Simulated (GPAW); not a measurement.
The F K edge of atom 2 in CaF2 (Fluorite, Fm-3m), with 4 Ca at 2.37 Å (tetrahedral, site symmetry -43m), was computed in 2 ways: full core hole (charged cell) and no core hole. Program and functional: GPAW, PBE, Gaussian full width 0.9 eV up to 4 eV, rising linearly to 3.5 eV at 25 eV; cells of 3 and 12 atoms (the run without a hole in the smaller).

Each run is counted from its own lowest empty level or Fermi level and scaled to a mean of 1 over its first 20 eV.

| E (eV) | run 1 | run 2 |
| --- | --- | --- |
| -2.0 | 0.00 | 0.00 |
| -1.0 | 0.00 | 0.00 |
| 0.0 | 0.02 | 0.02 |
| 1.0 | 1.22 | 1.07 |
| 2.0 | 1.26 | 0.82 |
| 3.0 | 2.00 | 1.49 |
| 4.0 | 1.26 | 2.08 |
| 5.0 | 0.41 | 0.49 |
| 6.0 | 0.46 | 0.45 |
| 7.0 | 1.35 | 1.02 |
| 8.0 | 1.33 | 1.14 |
| 9.0 | 0.98 | 1.05 |
| 10.0 | 1.21 | 1.40 |
| 11.0 | 1.03 | 1.25 |
| 12.0 | 0.76 | 0.92 |
| 13.0 | 0.77 | 0.75 |
| 14.0 | 0.77 | 0.77 |
| 15.0 | 0.80 | 0.84 |
| 16.0 | 0.83 | 0.89 |
| 17.0 | 0.96 | 1.00 |
| 18.0 | 1.07 | 1.07 |
| 19.0 | 0.89 | 0.95 |
| 20.0 | 0.63 | 0.73 |
| 21.0 | 0.48 | 0.51 |
| 22.0 | 0.42 | 0.37 |
| 23.0 | 0.44 | 0.33 |
| 24.0 | 0.58 | 0.37 |
| 25.0 | 0.82 | 0.48 |
| 26.0 | 1.09 | 0.62 |
| 27.0 | 1.33 | 0.79 |
| 28.0 | 1.48 | 0.97 |
| 29.0 | 1.52 | 1.12 |

**Question.** Which run is which?

Run 1: full core hole (charged cell) (area from −2 to 6 eV 6.6, main maxima 1.5 eV (2.16), 3.4 eV (2.61), 7.5 eV (1.60) and 10.2 eV (1.22)). Run 2: no core hole (area from −2 to 6 eV 6.3, main maxima 1.3 eV (1.36), 3.6 eV (2.71), 7.6 eV (1.19) and 10.3 eV (1.43)). With each curve scaled to its own mean, the area from −2 to 6 eV with the hole is 6.6 against 6.3, and the centre of weight from −1 to 20 eV moves by -0.4 eV (first and strongest maxima below 20 eV: 1.3 eV (1.36), 3.6 eV (2.71) and 10.3 eV (1.43) without the hole, 1.5 eV (2.16), 3.4 eV (2.61) and 7.5 eV (1.60) with it); the shape changes all the same, by 24 % r.m.s.

What the underlying runs cost (GPAW, PBE, CaF2, cutoff 500 eV), all on 4 MPI ranks of Intel Xeon 6975P-C (Granite Rapids), shared host:

| run | atoms | k-mesh | spectrum's k-mesh | empty bands | core hole | wall time |
| --- | --- | --- | --- | --- | --- | --- |
| SCF | 3 | 8×8×8 | – | – | – | 4 s |
| core-level spectrum | 3 | 8×8×8 | 7×7×7 | 28 | – | 11 s |
| core-level spectrum | 12 | 4×4×4 | 4×4×4 | 100 | FCH | 34 s |

[Hosts, paths, dates, database ids (printed as entryN), source tags and the programs' standing remarks are cut or masked in the printed files.]

[Lists of maxima count a maximum above −3 eV only where it reaches 4 % of the highest in the window and stands out from its surroundings by 2 % of it (1.5 % where it reaches 55 %); shoulders and weaker maxima are passed over, and of the rest the first, up to two pre-edge ones and the few strongest are named.]
